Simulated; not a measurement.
**FeAs (Westerveldite): which magnetic order is lowest**

Aim: find out whether FeAs (Westerveldite) carries moments, and which collinear order costs least.

Program: an electronic-structure code. Level of theory: PBE; plane-wave spin-polarised DFT, collinear, default PAW files, self-consistent single point. Results are calculated unless marked as measured.

**What experiment says.**

“The interplay between magnetism, structure, and strong electron-phonon coupling in binary FeAs under pressure” (2010, arxiv:1012.1391) quotes from earlier work for FeAs, orthorhombic MnP-type (high-quality samples, literature value): moment (Fe moment in the incommensurate spin-density-wave state) 0.5 μB [Literature value for a non-collinear incommensurate spin-density wave; moment is …].

Report form: the programs' logs are mostly left out.

The database entry behind the starting cell differs from later determinations by our own check (old inner coordinates), so it need not match the best structure at ambient conditions.

In doubt: warnings of the run leave room for a lower electronic state (steps 2, 3, 4), so energies may not be the lowest and differences between runs may mislead.

## Step 1: Starting point

Symmetry: Pnma, No. 62, orthorhombic system. The conventional cell has a = 5.439 Å, b = 3.373 Å, c = 6.028 Å, α = 90.00°, β = 90.00°, γ = 90.00°. Fe has 6 As at 2.34 to 2.57 Å nearest. Nearest to As lie 6 Fe at 2.34 to 2.57 Å. Farther neighbours are not listed.

Coordinates:

```cif
data_structure
_symmetry_space_group_name_H-M 'Pnma'
_symmetry_Int_Tables_number 62
_cell_length_a 5.4390
_cell_length_b 3.3730
_cell_length_c 6.0280
_cell_angle_alpha 90.000
_cell_angle_beta 90.000
_cell_angle_gamma 90.000
_cell_volume 110.59
loop_
_atom_site_label
_atom_site_type_symbol
_atom_site_symmetry_multiplicity
_atom_site_Wyckoff_symbol
_atom_site_fract_x
_atom_site_fract_y
_atom_site_fract_z
_atom_site_occupancy
Fe1 Fe 4 c 0.99000 0.75000 0.19000 1
As1 As 4 c 0.80000 0.75000 0.58000 1
```

## Step 2: Start 1: ferro ++++

A self-consistent run from these starting moments shows which magnetic state they lead to.

All moments start parallel, the simplest order.

input.yaml reads:

```yaml
crystal:
  lattice:
    - [5.439, 0.0, 0.0]
    - [0.0, 3.373, 0.0]
    - [0.0, 0.0, 6.028]
  atoms:
    - { symbol: Fe, position: [0.99, 0.75, 0.19], spin: 2.8 }
    - { symbol: Fe, position: [0.01, 0.25, 0.81], spin: 2.8 }
    - { symbol: Fe, position: [0.51, 0.25, 0.69], spin: 2.8 }
    - { symbol: Fe, position: [0.49, 0.75, 0.31], spin: 2.8 }
    - { symbol: As, position: [0.8, 0.75, 0.58] }
    - { symbol: As, position: [0.2, 0.25, 0.42] }
    - { symbol: As, position: [0.7, 0.25, 0.08] }
    - { symbol: As, position: [0.3, 0.75, 0.92] }
magnetization:
  spin_polarized: true
kpoints:
  mp_grid: { grid: [8, 12, 6] }
hamiltonian:
  xc: pbe
scf:
  occupations: { method: fermi_dirac, width: 0.05 }
checkpoint:
  write: ground.run
  compress: false
  write_wavefunctions: false
  write_every: 100000
```

The run is started by

```
> dft run input.yaml --threads 4 --pin off --max-ram 8192MiB --backend cpu --events-out ev --progress --plain --runs-dir out
```

Elapsed: 39 s, on 4 threads of Intel Xeon 6975P-C (Granite Rapids), shared host; peak memory 1.9 GiB.

Site moment by atom:

```csv
atom,site moment (μB)
Fe1,0.754
Fe2,0.754
Fe3,0.754
Fe4,0.754
As5,-0.033
As6,-0.033
As7,-0.033
As8,-0.033
```

The run ends ferromagnetic, with moments up to 0.754 μB.

## Step 3: Order 2, typed as antiferro ++−−

Opposed moments come next; the k mesh has the same density, so that energies compare.

Edit input.yaml of step 2 so:

```diff
@@ -8,4 +8,4 @@
     - { symbol: Fe, position: [0.01, 0.25, 0.81], spin: 2.8 }
-    - { symbol: Fe, position: [0.51, 0.25, 0.69], spin: 2.8 }
-    - { symbol: Fe, position: [0.49, 0.75, 0.31], spin: 2.8 }
+    - { symbol: Fe, position: [0.51, 0.25, 0.69], spin: -2.8 }
+    - { symbol: Fe, position: [0.49, 0.75, 0.31], spin: -2.8 }
     - { symbol: As, position: [0.8, 0.75, 0.58] }
```

It took 57 s on 4 threads; peak memory 2.2 GiB.

Site moment by atom:

```csv
atom,site moment (μB)
Fe1,1.04
Fe2,1.04
Fe3,-1.04
Fe4,-1.04
As5,0.00
As6,0.00
As7,0.00
As8,0.00
```

The run ends antiferromagnetic, with moments up to 1.04 μB, 10.4 meV an atom below the first run in free energy.

## Step 4: Order 3, typed as antiferro q=(0,1/2,0) +−+−−+−+

Wavevectors q are in fractions of the reciprocal vectors of the first cell as typed.

This order needs a doubled cell of 16 atoms.

input.yaml reads:

```yaml
crystal:
  lattice:
    - [5.439, 0.0, 0.0]
    - [0.0, 6.746, 0.0]
    - [0.0, 0.0, 6.028]
  atoms:
    - { symbol: Fe, position: [0.99, 0.375, 0.19], spin: 2.8 }
    - { symbol: Fe, position: [0.99, 0.875, 0.19], spin: -2.8 }
    - { symbol: Fe, position: [0.01, 0.125, 0.81], spin: 2.8 }
    - { symbol: Fe, position: [0.01, 0.625, 0.81], spin: -2.8 }
    - { symbol: Fe, position: [0.51, 0.125, 0.69], spin: -2.8 }
    - { symbol: Fe, position: [0.51, 0.625, 0.69], spin: 2.8 }
    - { symbol: Fe, position: [0.49, 0.375, 0.31], spin: -2.8 }
    - { symbol: Fe, position: [0.49, 0.875, 0.31], spin: 2.8 }
    - { symbol: As, position: [0.8, 0.375, 0.58] }
    - { symbol: As, position: [0.8, 0.875, 0.58] }
    - { symbol: As, position: [0.2, 0.125, 0.42] }
    - { symbol: As, position: [0.2, 0.625, 0.42] }
    - { symbol: As, position: [0.7, 0.125, 0.08] }
    - { symbol: As, position: [0.7, 0.625, 0.08] }
    - { symbol: As, position: [0.3, 0.375, 0.92] }
    - { symbol: As, position: [0.3, 0.875, 0.92] }
magnetization:
  spin_polarized: true
kpoints:
  mp_grid: { grid: [8, 6, 6] }
hamiltonian:
  xc: pbe
scf:
  occupations: { method: fermi_dirac, width: 0.05 }
checkpoint:
  write: ground.run
  compress: false
  write_wavefunctions: false
  write_every: 100000
```

It took 2.6 min on 4 threads; peak memory 6.9 GiB; 10 min of CPU time.

Site moment by atom:

```csv
atom,site moment (μB)
Fe1,0.884
Fe2,-0.884
Fe3,0.884
Fe4,-0.884
Fe5,-0.884
Fe6,0.884
Fe7,-0.884
Fe8,0.884
As9,0.008
As10,-0.008
As11,0.008
As12,-0.008
As13,-0.008
As14,0.008
As15,-0.008
As16,0.008
```

The run ends antiferromagnetic, with moments up to 0.884 μB, 19.3 meV an atom above the first run in free energy.

## Step 5: Run 4 (antiferro q=(0,0,1/2) +−−++−+−)

The cell is doubled to 16 atoms to hold this order.

This run holds the same structure in another cell (b 6.746 → 3.373 Å, c 6.028 → 12.056 Å).

input.yaml reads:

```yaml
crystal:
  lattice:
    - [5.439, 0.0, 0.0]
    - [0.0, 3.373, 0.0]
    - [0.0, 0.0, 12.056]
  atoms:
    - { symbol: Fe, position: [0.99, 0.75, 0.095], spin: 2.8 }
    - { symbol: Fe, position: [0.99, 0.75, 0.595], spin: -2.8 }
    - { symbol: Fe, position: [0.01, 0.25, 0.405], spin: -2.8 }
    - { symbol: Fe, position: [0.01, 0.25, 0.905], spin: 2.8 }
    - { symbol: Fe, position: [0.51, 0.25, 0.345], spin: 2.8 }
    - { symbol: Fe, position: [0.51, 0.25, 0.845], spin: -2.8 }
    - { symbol: Fe, position: [0.49, 0.75, 0.155], spin: 2.8 }
    - { symbol: Fe, position: [0.49, 0.75, 0.655], spin: -2.8 }
    - { symbol: As, position: [0.8, 0.75, 0.29] }
    - { symbol: As, position: [0.8, 0.75, 0.79] }
    - { symbol: As, position: [0.2, 0.25, 0.21] }
    - { symbol: As, position: [0.2, 0.25, 0.71] }
    - { symbol: As, position: [0.7, 0.25, 0.04] }
    - { symbol: As, position: [0.7, 0.25, 0.54] }
    - { symbol: As, position: [0.3, 0.75, 0.46] }
    - { symbol: As, position: [0.3, 0.75, 0.96] }
magnetization:
  spin_polarized: true
kpoints:
  mp_grid: { grid: [8, 12, 3] }
hamiltonian:
  xc: pbe
scf:
  occupations: { method: fermi_dirac, width: 0.05 }
checkpoint:
  write: ground.run
  compress: false
  write_wavefunctions: false
  write_every: 100000
```

Run time: 2.7 min. Hardware: 4 threads; peak memory 3.6 GiB.

The run ends antiferromagnetic, with moments up to 1.27 μB, 16.4 meV an atom below the first run in free energy.

## Step 6: Start 5: antiferro q=(0,0,1/2) +−+−+−−+

This order needs a doubled cell of 16 atoms.

input.yaml, the sections that differ from step 5:

```yaml
crystal:
  lattice:
    - [5.439, 0.0, 0.0]
    - [0.0, 3.373, 0.0]
    - [0.0, 0.0, 12.056]
  atoms:
    - { symbol: Fe, position: [0.99, 0.75, 0.095], spin: 2.8 }
    - { symbol: Fe, position: [0.99, 0.75, 0.595], spin: -2.8 }
    - { symbol: Fe, position: [0.01, 0.25, 0.405], spin: 2.8 }
    - { symbol: Fe, position: [0.01, 0.25, 0.905], spin: -2.8 }
    - { symbol: Fe, position: [0.51, 0.25, 0.345], spin: 2.8 }
    - { symbol: Fe, position: [0.51, 0.25, 0.845], spin: -2.8 }
    - { symbol: Fe, position: [0.49, 0.75, 0.155], spin: -2.8 }
    - { symbol: Fe, position: [0.49, 0.75, 0.655], spin: 2.8 }
    - { symbol: As, position: [0.8, 0.75, 0.29] }
    - { symbol: As, position: [0.8, 0.75, 0.79] }
    - { symbol: As, position: [0.2, 0.25, 0.21] }
    - { symbol: As, position: [0.2, 0.25, 0.71] }
    - { symbol: As, position: [0.7, 0.25, 0.04] }
    - { symbol: As, position: [0.7, 0.25, 0.54] }
    - { symbol: As, position: [0.3, 0.75, 0.46] }
    - { symbol: As, position: [0.3, 0.75, 0.96] }
# magnetization, kpoints, hamiltonian, scf, checkpoint: as in step 5
```

Wall time 4.3 min (4 threads); peak memory 4.2 GiB.

The run was cut off at its time limit.

## Step 7: Order 6, typed as antiferro q=(0,0,1/2) +−+−+−+−

The cell is doubled to 16 atoms to hold this order.

Edit input.yaml of step 6 so:

```diff
@@ -12,4 +12,4 @@
     - { symbol: Fe, position: [0.51, 0.25, 0.845], spin: -2.8 }
-    - { symbol: Fe, position: [0.49, 0.75, 0.155], spin: -2.8 }
-    - { symbol: Fe, position: [0.49, 0.75, 0.655], spin: 2.8 }
+    - { symbol: Fe, position: [0.49, 0.75, 0.155], spin: 2.8 }
+    - { symbol: Fe, position: [0.49, 0.75, 0.655], spin: -2.8 }
     - { symbol: As, position: [0.8, 0.75, 0.29] }
```

Elapsed: 4.3 min, on 4 threads; peak memory 5 GiB.

The run was cut off at the time limit after its SCF loop had closed; no result of it is taken.

## Step 8: The states side by side

Lowest of the starts tried; no proof of the ground state. Ranking, by row:

```csv
typed order,final state,order kept,energy over the lowest (meV an atom),energy (meV a magnetic atom),largest moment (μB),net moment (μB a cell),atoms
"antiferro q=(0,0,1/2) +--++-+-",antiferromagnetic,yes,0,0,1.273,0,16
antiferro ++--,antiferromagnetic,yes,5.96,11.92,1.039,0,8
ferro ++++,ferromagnetic,yes,16.4,32.79,0.754,2.819,8
"antiferro q=(0,1/2,0) +-+--+-+",antiferromagnetic,yes,35.65,71.31,0.884,0,16
```

## Step 9: What came out

| Property | Result |
| --- | --- |
| lowest state found | antiferromagnetic (typed antiferro q=(0,0,1/2) +−−++−+−) |
| largest site moment in that state | 1.27 μB |
| net moment a cell in that state | 0 μB |
| next state | antiferromagnetic, 11.9 meV a magnetic atom higher |

In words: Of the runs that finished, the antiferromagnetic state from the start «antiferro q=(0,0,1/2) +−−++−+−» lies lowest, with moments up to 1.27 μB, 12 meV a magnetic atom below the next, another antiferromagnetic state. Not in the ranking, since the run did not finish: «antiferro q=(0,0,1/2) +−+−+−−+» and «antiferro q=(0,0,1/2) +−+−+−+−».

Caveats: Only free energies at a smearing of 0.05 eV are compared; with states at the Fermi level the differences shift at zero width. Only 4 distinct end states were reached, which is no proof of the ground state: further patterns and wavevectors are not in the ranking. Computed site moments are spin alone, inside a sphere; measured ones hold the orbital part as well. The cell is a database entry; whether it is the phase that this substance takes at low temperature was not checked, so the results belong to this structure alone.

Calculation against experiment:

| quantity | measured | PBE |
| --- | --- | --- |
| moment (Fe) (μB) | 0.5 | 1.27 (+154.6 %) |

Measured values from arxiv:1012.1391 (2010).

Verdict: The moment is off by +154.6 %. No cell relaxation is part of this session.

[Logs and program files are shortened in this print: banners, set-up blocks, solver, clock and traceback lines can be left out without a mark of their own.]

[Logs are printed without paths, hosts, clocks, repeated set-up lines and the standing remarks that a program may print on its own settings, such as how far it seeks lower states.]

[Hosts, paths, dates, database ids (printed as entryN), source tags and the programs' standing remarks are cut or masked in the printed files.]

[Where a cell is said to come from a database of computed structures, the database is the Materials Project.]
